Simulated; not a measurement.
# TiC (Fm-3m): energy less the reference against strain, fitted and tested on a withheld row

The database entry behind the starting cell differs from later determinations by our own check (0.1 to 0.3 % short, probably kX units), so it need not match the best structure at ambient conditions.

System: TiC (Fm-3m), 1 C and 1 Ti in the cell. From the study “TiC (Fm-3m) under uniaxial strain along [110]”.

Method: DFT PBEsol, scalar-relativistic, plane waves, PAW; PAW set soft_1. Settings shared by all rows: cutoff 420 eV, 16×16×16 k-mesh. The PAW files were made for PBE; the program adapts parts of them to the functional of the run, but their partial waves stay those of PBE, an approximation that was not tested in this session. Only the zone centre was solved, so an instability at another wavevector cannot show here.

Stress is positive in compression; energies are extrapolated to zero smearing, and E0 is that at rest; the edges not held and the atoms are relaxed in each cell; all runs use 16×16×16 k points and Methfessel-Paxton smearing of 0.2 eV.

Computed values, one withheld:

```
strain (%)  energy less the reference (meV/atom)
        -4                                 23.06
        -3                                 12.73
        -2                                  5.54
        -1                                  1.36
         0                                  0.00
         1                                     ?
         2                                  5.23
         3                                 11.75
         4                                 20.76
```

Q: What energy less the reference should the row at strain = 1 % hold? Fit a suitable law to the other rows.

**Law.** Counted from rest, the energy starts with the square of the strain, and a cubic term holds the first anharmonic part. In symbols, E = c2 x² + c3 x³, x in %, with energy less the reference in meV/atom.

**Fit.** Least squares on 7 rows gives c2 = 1.3661 and c3 = -0.018011.

```
strain (%)  computed     fit  computed − fit
        -4     23.06  23.010           0.050
        -3     12.73  12.781          -0.051
        -2      5.54   5.608          -0.068
        -1      1.36   1.384          -0.024
         2      5.23   5.320          -0.090
         3     11.75  11.809          -0.059
         4     20.76  20.705           0.055
```

The cubic term is negative, so stretching costs less than compression of the same size.

**Prediction.** At strain = 1 % the law predicts 1.348 meV/atom. The computed value is 1.32 meV/atom, 0.028 below the prediction. The row lies between fitted rows, so this is an interpolation. The miss is smaller than the rms residual of the fit, 0.060.

Measured cost of this study's runs, whether or not they are used above (PBEsol, TiC, 2 atoms, k-mesh 16×16×16, cutoff 420 eV), all on 4 threads of Intel Xeon at 2.70GHz, shared host:

| run | runs | wall time |
| --- | --- | --- |
| cell relaxation | 10 | 3.5 to 20 s each |
| DFPT phonons | 9 | 8.2 to 38 s each |

[Logs are printed without paths, hosts, clocks, repeated set-up lines and the standing remarks that a program may print on its own settings, such as how far it seeks lower states.]

[Hosts, paths, dates, database ids (printed as entryN), source tags and the programs' standing remarks are cut or masked in the printed files.]
